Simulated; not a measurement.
# ZnGa2S4: complex band structure, part 2 of 2

Wanted: the complex bands of ZnGa2S4 across its gap.

PBE DFT, plane waves, PAW files (the session's first sound run).

So far, gap on path (eV): step 2 (the bulk crystal and its band edges) 2.00.

### Step 5. Complex bands, plane (110), k-mesh 6×6×6

Level of this step: PBE DFT, plane waves, PAW files; complex bands by layer matching along the plane's normal.

The same for the (110) plane, at (0, 0) and (0.5, 0), to see how the decay depends on direction.

File input.yaml:

```yaml
crystal:
  lattice:
    - [6.5191121674, 0.0, 0.0]
    - [2.3798514671, 6.0691952058, 0.0]
    - [2.0696303502, -3.0345976029, 3.6731665355]
  atoms:
    - { symbol: Zn, position: [0.5, 0.5, 0.0] }
    - { symbol: Ga, position: [0.25, 0.25, 0.5] }
    - { symbol: Ga, position: [0.75, 0.75, 0.5] }
    - { symbol: S, position: [0.63828911, 0.1163111, 0.47802199] }
    - { symbol: S, position: [0.36171089, 0.8836889, 0.0] }
    - { symbol: S, position: [0.1163111, 0.63828911, 0.52197801] }
    - { symbol: S, position: [0.8836889, 0.36171089, 0.0] }
kpoints:
  mp_grid: { grid: [6, 6, 6] }
scf:
  occupations: { method: fixed }
hamiltonian:
  xc: pbe
output:
  eigenvalues: true
  transmission:
    leads: [[0, 0]]
    kpoints: [[0.0, 0.0], [0.5, 0.0]]
    e_range: [-1.0, 3.0]
    de: 0.08
```

On the command line:

```sh
$ dft run input.yaml --threads 2 --pin off --max-ram 4096MiB --backend cpu --events-out ev --progress --plain --runs-dir out
```

Numbers of over 12 decimals in the logs are rounded to 6 here.

The log of the run:

```text
[...]
Crystal: 7 atoms, lattice volume = 145.332 Å³
Basis set: ecut = 420 eV, 2841 PW (Γ)
Bands: 38, of which v1, the nominal top of the filled ones, is band 31 counted from 1 (30 counted from 0)
Symmetry: 8 space group operations
[...]
k-points: 30 of 216 (time reversal used)
[...]
SCF iter   1: F=—  HF=-14498.399732 eV  |F-HF|=—  |Δ(HF+E_count)|=         —  Δρ=6.81e-4  dr2=4.56e-4  ethr=1.77e-3  ⟨swp⟩=4.7  Hψ=3930  notcnv=0  defer=138
[...]
SCF iter   7: F=-14498.400825 eV  HF=-14498.400825 eV  |F-HF|=5.81e-8  |Δ(HF+E_count)|=   9.57e-8  Δρ=3.82e-6  dr2=2.76e-8  ethr=1.61e-10  ⟨swp⟩=9.1  Hψ=4235  notcnv=0
SCF 1 converged in 7 iterations: F = -14498.400825 eV  dr2 = 2.76e-8
[...]
transmission: 5 of 10 steps passed
transmission: 10 of 10 steps passed
SCF converged after 7 iterations
Free energy (F): -14498.400825 eV
[...]
Internal energy: -14498.400825 eV  (E = F + TS)
E sigma→0 (E₀):  -14498.400825 eV
Fermi energy:    5.542709 eV
[...]
--- Band table (eV; the first three rows and the last of 30) ---
  k-point 0: bands = [... 27 lower, 3.2309, 5.3156, 5.5427, 5.5427, 7.5472, 8.5665, 9.7535, 10.2804, ... 3 higher]
  k-point 1: bands = [... 27 lower, 3.8357, 4.5391, 4.9565, 5.5164, 8.2694, 9.4436, 9.9013, 10.3618, ... 3 higher]
  k-point 2: bands = [... 27 lower, 3.9421, 4.5771, 4.6325, 5.4073, 8.8657, 8.8774, 9.9364, 11.0402, ... 3 higher]
  k-point 29: bands = [... 27 lower, 3.5797, 3.9996, 4.8656, 4.8656, 8.3493, 8.7287, 8.7287, 9.0035, ... 3 higher]
--- Transmission ---
  basis      : 341 plane waves across, 5 finite elements along
  points     : 2, as listed
[...]
crystal 0  : Zn1S4Ga2, at the sites [0, 0], period 3.6732 Å: whole cells are its period
[...]
channels       : 0.000000e0 a spin
[...]
slowest decay  : 0.1570 /Å at (0.0000, 0.0000)
```

The job ended after 3.4 min (2 threads of Arm Neoverse N1, shared host; peak memory 1.3 GiB).

Numbers from this step:

```
free energy                                               : -14498.4008 eV
decay constant at the filling level, zone centre          : 0.157 Å⁻¹
decay constant at the filling level, slowest listed point : 0.157 Å⁻¹
```

K parallel (0, 0); values up to 1.5 1/Å, a degenerate pair printed once or twice; energies at which all values exceed this have no row. Table of Im kz of the slowest decaying states by energy, zero at the highest filled level on the SCF mesh:

```csv
energy (eV),decay 1 (Å⁻¹),decay 2 (Å⁻¹),decay 3 (Å⁻¹),decay 4 (Å⁻¹)
-1.00,0.156,0.244,0.356,0.859
-0.84,0.168,0.251,0.406,0.801
-0.68,0.148,0.177,0.256,0.365
-0.52,0.179,0.260,0.291,0.332
-0.36,0.157,0.263,0.282,0.395
-0.20,0.0758,0.238,0.265,0.497
-0.04,0.107,0.204,0.227,0.265
0.12,0.0754,0.152,0.224,0.272
0.28,0.110,0.182,0.223,0.277
0.44,0.131,0.206,0.221,0.275
0.60,0.144,0.218,0.225,0.275
0.76,0.153,0.215,0.240,0.275
0.92,0.157,0.210,0.253,0.274
1.08,0.156,0.203,0.263,0.273
1.24,0.152,0.195,0.271,0.272
1.40,0.144,0.185,0.270,0.278
1.56,0.131,0.173,0.266,0.283
1.72,0.111,0.157,0.262,0.287
1.88,0.0775,0.138,0.255,0.289
2.04,0.112,0.247,0.290,0.598
2.20,0.0717,0.234,0.290,0.566
2.36,0.218,0.288,0.522,0.575
2.52,0.195,0.285,0.476,0.561
2.68,0.164,0.280,0.432,0.547
2.84,0.121,0.274,0.391,0.532
3.00,0.0436,0.265,0.356,0.516
```

K parallel (0, 0). Table of Re kz of states that move upwards by energy, zero at the highest filled level on the SCF mesh:

```csv
energy (eV),channel 1 (Å⁻¹),channel 2 (Å⁻¹),channel 3 (Å⁻¹),channel 4 (Å⁻¹)
-1.00,-0.426,-0.284,0.544,0.550
-0.84,-0.375,-0.249,0.589,0.664
-0.68,-0.320,-0.215,0.632,-
-0.52,-0.258,-0.181,0.677,-
-0.36,-0.178,-0.141,0.730,-
-0.20,-0.688,-0.108,0.819,-
-0.04,-0.341,-0.0455,-,-
0.12,-,-,-,-
0.28,-,-,-,-
0.44,-,-,-,-
0.60,-,-,-,-
0.76,-,-,-,-
0.92,-,-,-,-
1.08,-,-,-,-
1.24,-,-,-,-
1.40,-,-,-,-
1.56,-,-,-,-
1.72,-,-,-,-
1.88,-,-,-,-
2.04,0.0440,-,-,-
2.20,0.110,-,-,-
2.36,-0.800,0.160,-,-
2.52,-0.744,0.211,-,-
2.68,-0.705,0.267,-,-
2.84,-0.670,0.332,-,-
3.00,-0.637,0.404,-,-
```

K parallel (0.5, 0); values up to 1.5 1/Å, a degenerate pair printed once or twice; energies at which all values exceed this have no row. Im kz of the slowest decaying states against energy, zero at the highest filled level on the SCF mesh:

```csv
energy (eV),decay 1 (Å⁻¹),decay 2 (Å⁻¹),decay 3 (Å⁻¹),decay 4 (Å⁻¹)
-1.00,0.0266,0.240,0.546,1.07
-0.84,0.240,0.333,0.553,1.03
-0.60,0.244,0.407,0.562,0.979
-0.36,0.264,0.451,0.566,0.913
-0.20,0.0672,0.282,0.364,0.473
-0.04,0.137,0.278,0.465,0.525
0.20,0.185,0.280,0.493,0.580
0.44,0.213,0.285,0.502,0.575
0.60,0.224,0.288,0.503,0.572
0.76,0.230,0.292,0.502,0.570
1.00,0.234,0.299,0.497,0.565
1.24,0.231,0.305,0.487,0.560
1.40,0.227,0.308,0.478,0.555
1.56,0.221,0.310,0.468,0.550
1.80,0.209,0.312,0.449,0.540
2.04,0.193,0.312,0.426,0.529
2.20,0.179,0.311,0.409,0.520
2.36,0.162,0.308,0.389,0.510
2.60,0.129,0.303,0.354,0.494
2.84,0.0722,0.301,0.304,0.474
3.00,0.281,0.460,0.599,0.888
```

At the listed wavevectors the last open channel is at -0.04 eV and the next at +2.04 eV on the grid. At +1.00 eV, the grid energy nearest the filling level (the middle of the gap on the SCF mesh), the slowest state at the listed wavevectors decays with κ = 0.157 Å⁻¹, its amplitude falling by e over 6.4 Å; the first such run, plane (001), gave 0.177 Å⁻¹.

### Step 6. The same cell, other settings: output.transmission.temperature = 200.0

This step: PBE DFT, plane waves, PAW files; complex bands by layer matching along the plane's normal; changed: output.transmission.temperature = 200.0.

This run repeats an earlier one, its twin (the complex run, plane (001)), with one setting changed (output.transmission.temperature; files written aside). It is meant to test how the leads' temperature enters. Where the input is shown as a difference, that is against the step before, not the twin.

File input.yaml:

```yaml
crystal:
  lattice:
    - [5.1946419314, 0.0, 0.0]
    - [0.0, 5.1946419314, 0.0]
    - [2.5973209657, 2.5973209657, 5.3857841633]
  atoms:
    - { symbol: Zn, position: [0.5, 0.5, 0.0] }
    - { symbol: Ga, position: [0.75, 0.25, 0.5] }
    - { symbol: Ga, position: [0.25, 0.75, 0.5] }
    - { symbol: S, position: [0.36171089, 0.36171089, 0.75460021] }
    - { symbol: S, position: [0.63828911, 0.1163111, 0.24539979] }
    - { symbol: S, position: [0.8836889, 0.8836889, 0.75460021] }
    - { symbol: S, position: [0.1163111, 0.63828911, 0.24539979] }
kpoints:
  mp_grid: { grid: [5, 5, 5] }
scf:
  occupations: { method: fixed }
hamiltonian:
  xc: pbe
output:
  eigenvalues: true
  transmission:
    leads: [[0, 0]]
    kpoints: [[0.0, 0.0], [0.5, 0.0]]
    e_range: [-1.0, 3.0]
    de: 0.08
    temperature: 200.0
```

The log of the run:

```text
[...]
Crystal: 7 atoms, lattice volume = 145.332 Å³
Basis set: ecut = 420 eV, 2841 PW (Γ)
Bands: 38, of which v1, the nominal top of the filled ones, is band 31 counted from 1 (30 counted from 0)
Symmetry: 8 space group operations
[...]
k-points: 18 of 125 (time reversal used)
[...]
SCF iter   1: F=—  HF=-14498.399509 eV  |F-HF|=—  |Δ(HF+E_count)|=         —  Δρ=6.80e-4  dr2=4.52e-4  ethr=1.77e-3  ⟨swp⟩=4.8  Hψ=2353  notcnv=0  defer=81
[...]
SCF iter   7: F=-14498.400642 eV  HF=-14498.400642 eV  |F-HF|=5.53e-8  |Δ(HF+E_count)|=   1.01e-7  Δρ=3.78e-6  dr2=2.68e-8  ethr=1.61e-10  ⟨swp⟩=9.3  Hψ=2582  notcnv=0
SCF 1 converged in 7 iterations: F = -14498.400642 eV  dr2 = 2.68e-8
[...]
transmission: 7 of 14 steps passed
transmission: 14 of 14 steps passed
SCF converged after 7 iterations
Free energy (F): -14498.400642 eV
[...]
Internal energy: -14498.400642 eV  (E = F + TS)
E sigma→0 (E₀):  -14498.400642 eV
Fermi energy:    5.542770 eV
[...]
--- Band table (eV; the first three rows and the last of 18) ---
  k-point 0: bands = [... 27 lower, 3.2309, 5.3157, 5.5428, 5.5428, 7.5473, 8.5666, 9.7536, 10.2804, ... 3 higher]
  k-point 1: bands = [... 27 lower, 3.4354, 4.6229, 5.3306, 5.3306, 8.1420, 8.7696, 9.4379, 9.8400, ... 3 higher]
  k-point 2: bands = [... 27 lower, 3.6552, 3.9241, 4.9433, 4.9433, 8.4903, 8.8293, 8.8709, 8.8709, ... 3 higher]
  k-point 17: bands = [... 27 lower, 4.0619, 4.7234, 5.0466, 5.3448, 8.3157, 9.0394, 9.7604, 11.3397, ... 3 higher]
--- Transmission ---
  basis      : 241 plane waves across, 7 finite elements along
  points     : 2, as listed
[...]
crystal 0  : S4Zn1Ga2, at the sites [0, 0], period 5.3858 Å: whole cells are its period
[...]
channels       : 0.000000e0 a spin
[...]
slowest decay  : 0.1771 /Å at (0.0000, 0.0000)
```

Elapsed: 92 s, on 2 threads; peak memory 0.84 GiB; 2.6 min of CPU time.

This step gave:

| Property | Result |
| --- | --- |
| free energy | -14498.4006 eV |
| decay constant at the filling level, zone centre | 0.1771 Å⁻¹ |
| decay constant at the filling level, slowest listed point | 0.1771 Å⁻¹ |

K parallel (0, 0); values up to 1.5 1/Å, a degenerate pair printed once or twice; energies at which all values exceed this have no row. The Im kz of the slowest decaying states by energy, zero at the highest filled level on the SCF mesh:

| energy (eV) | decay 1 (Å⁻¹) | decay 2 (Å⁻¹) | decay 3 (Å⁻¹) | decay 4 (Å⁻¹) |
| --- | --- | --- | --- | --- |
| -1.00 | 0.199 | 0.276 | 0.421 | 0.434 |
| -0.84 | 0.152 | 0.305 | 0.427 | 0.434 |
| -0.60 | 0.339 | 0.431 | 0.432 | 0.874 |
| -0.36 | 0.364 | 0.427 | 0.433 | 0.844 |
| -0.20 | 0.0391 | 0.377 | 0.424 | 0.432 |
| -0.04 | 0.0986 | 0.387 | 0.419 | 0.430 |
| 0.20 | 0.140 | 0.205 | 0.400 | 0.410 |
| 0.44 | 0.162 | 0.290 | 0.399 | 0.408 |
| 0.60 | 0.171 | 0.329 | 0.390 | 0.411 |
| 0.76 | 0.176 | 0.360 | 0.381 | 0.404 |
| 1.00 | 0.177 | 0.365 | 0.391 | 0.396 |
| 1.24 | 0.170 | 0.346 | 0.376 | 0.416 |
| 1.40 | 0.160 | 0.331 | 0.365 | 0.414 |
| 1.56 | 0.145 | 0.315 | 0.352 | 0.411 |
| 1.80 | 0.106 | 0.288 | 0.331 | 0.405 |
| 2.04 | 0.256 | 0.305 | 0.396 | 0.475 |
| 2.20 | 0.230 | 0.286 | 0.389 | 0.437 |
| 2.36 | 0.199 | 0.265 | 0.380 | 0.395 |
| 2.60 | 0.138 | 0.226 | 0.319 | 0.365 |
| 2.84 | 0.177 | 0.213 | 0.347 | 0.493 |
| 3.00 | 0.0772 | 0.131 | 0.333 | 0.492 |

K parallel (0, 0). Table of Re kz of states that move upwards by energy, zero at the highest filled level on the SCF mesh:

```csv
energy (eV),channel 1 (Å⁻¹),channel 2 (Å⁻¹),channel 3 (Å⁻¹)
-1.00,-0.251,-,-
-0.92,-0.233,-,-
-0.76,-0.197,-,-
-0.68,-0.179,-,-
-0.60,-0.467,-0.467,-0.159
-0.44,-0.364,-0.364,-0.116
-0.36,-0.319,-0.319,-0.0899
-0.28,-0.274,-0.274,-0.0556
-0.12,-0.171,-0.171,-
-0.04,-0.0967,-0.0967,-
0.12,-,-,-
0.20,-,-,-
0.28,-,-,-
0.44,-,-,-
0.52,-,-,-
0.60,-,-,-
0.76,-,-,-
0.84,-,-,-
0.92,-,-,-
1.08,-,-,-
1.16,-,-,-
1.24,-,-,-
1.40,-,-,-
1.48,-,-,-
1.56,-,-,-
1.72,-,-,-
1.80,-,-,-
1.88,-,-,-
2.04,0.0476,-,-
2.12,0.0879,-,-
2.28,0.143,-,-
2.36,0.166,-,-
2.44,0.189,-,-
2.60,0.234,-,-
2.68,0.256,-,-
2.76,0.279,-,-
2.92,-0.479,0.328,-
3.00,-0.446,0.355,-
```

K parallel (0.5, 0); values up to 1.5 1/Å, a degenerate pair printed once or twice; energies at which all values exceed this have no row. Im kz of the slowest decaying states against energy, zero at the highest filled level on the SCF mesh:

```csv
energy (eV),decay 1 (Å⁻¹),decay 2 (Å⁻¹),decay 3 (Å⁻¹),decay 4 (Å⁻¹)
-1.00,0.176,1.01,-,-
-0.84,0.228,0.988,1.48,-
-0.60,0.187,0.281,0.952,1.45
-0.36,0.274,0.318,0.916,1.43
-0.20,0.312,0.337,0.893,1.41
-0.04,0.343,0.352,0.870,1.39
0.20,0.370,0.379,0.836,1.36
0.44,0.382,0.407,0.804,1.34
0.60,0.388,0.421,0.784,1.32
0.76,0.392,0.434,0.764,1.30
1.00,0.395,0.448,0.736,1.27
1.24,0.395,0.457,0.709,1.24
1.40,0.393,0.461,0.692,1.22
1.56,0.389,0.464,0.676,1.20
1.80,0.383,0.464,0.653,1.17
2.04,0.373,0.460,0.630,1.14
2.20,0.365,0.456,0.616,1.12
2.36,0.356,0.450,0.601,1.10
2.60,0.340,0.438,0.578,1.06
2.84,0.319,0.423,0.554,1.03
3.00,0.303,0.410,0.538,1.01
```

The temperature enters the conductance and not T(E) itself. No conductance was computed here for it to change.

### Step 7. Summary of results

```
band gap                                         : 2.00 eV
least decay constant at mid-gap, normal to (001) : 0.177 Å⁻¹
least decay constant at mid-gap, normal to (110) : 0.157 Å⁻¹
least decay constant on a mesh, normal to (001)  : 0.177 Å⁻¹
```

In words: With PBE, the slowest decay at the wavevectors tried is κ = 0.157 Å⁻¹, normal to (110). Through such a film the transmission near mid-gap falls as exp(−2κd), a factor of ten every 7.3 Å. The directions tried decay at nearly the same rate. A free electron under a barrier of half the gap would need a mass of 0.094 mₑ to decay at this rate. A semilocal functional narrows gaps, so real decay constants are likely larger.

[Logs are printed without paths, hosts, clocks, repeated set-up lines and the standing remarks that a program may print on its own settings, such as how far it seeks lower states.]

[Hosts, paths, dates, database ids (printed as entryN), source tags and the programs' standing remarks are cut or masked in the printed files.]
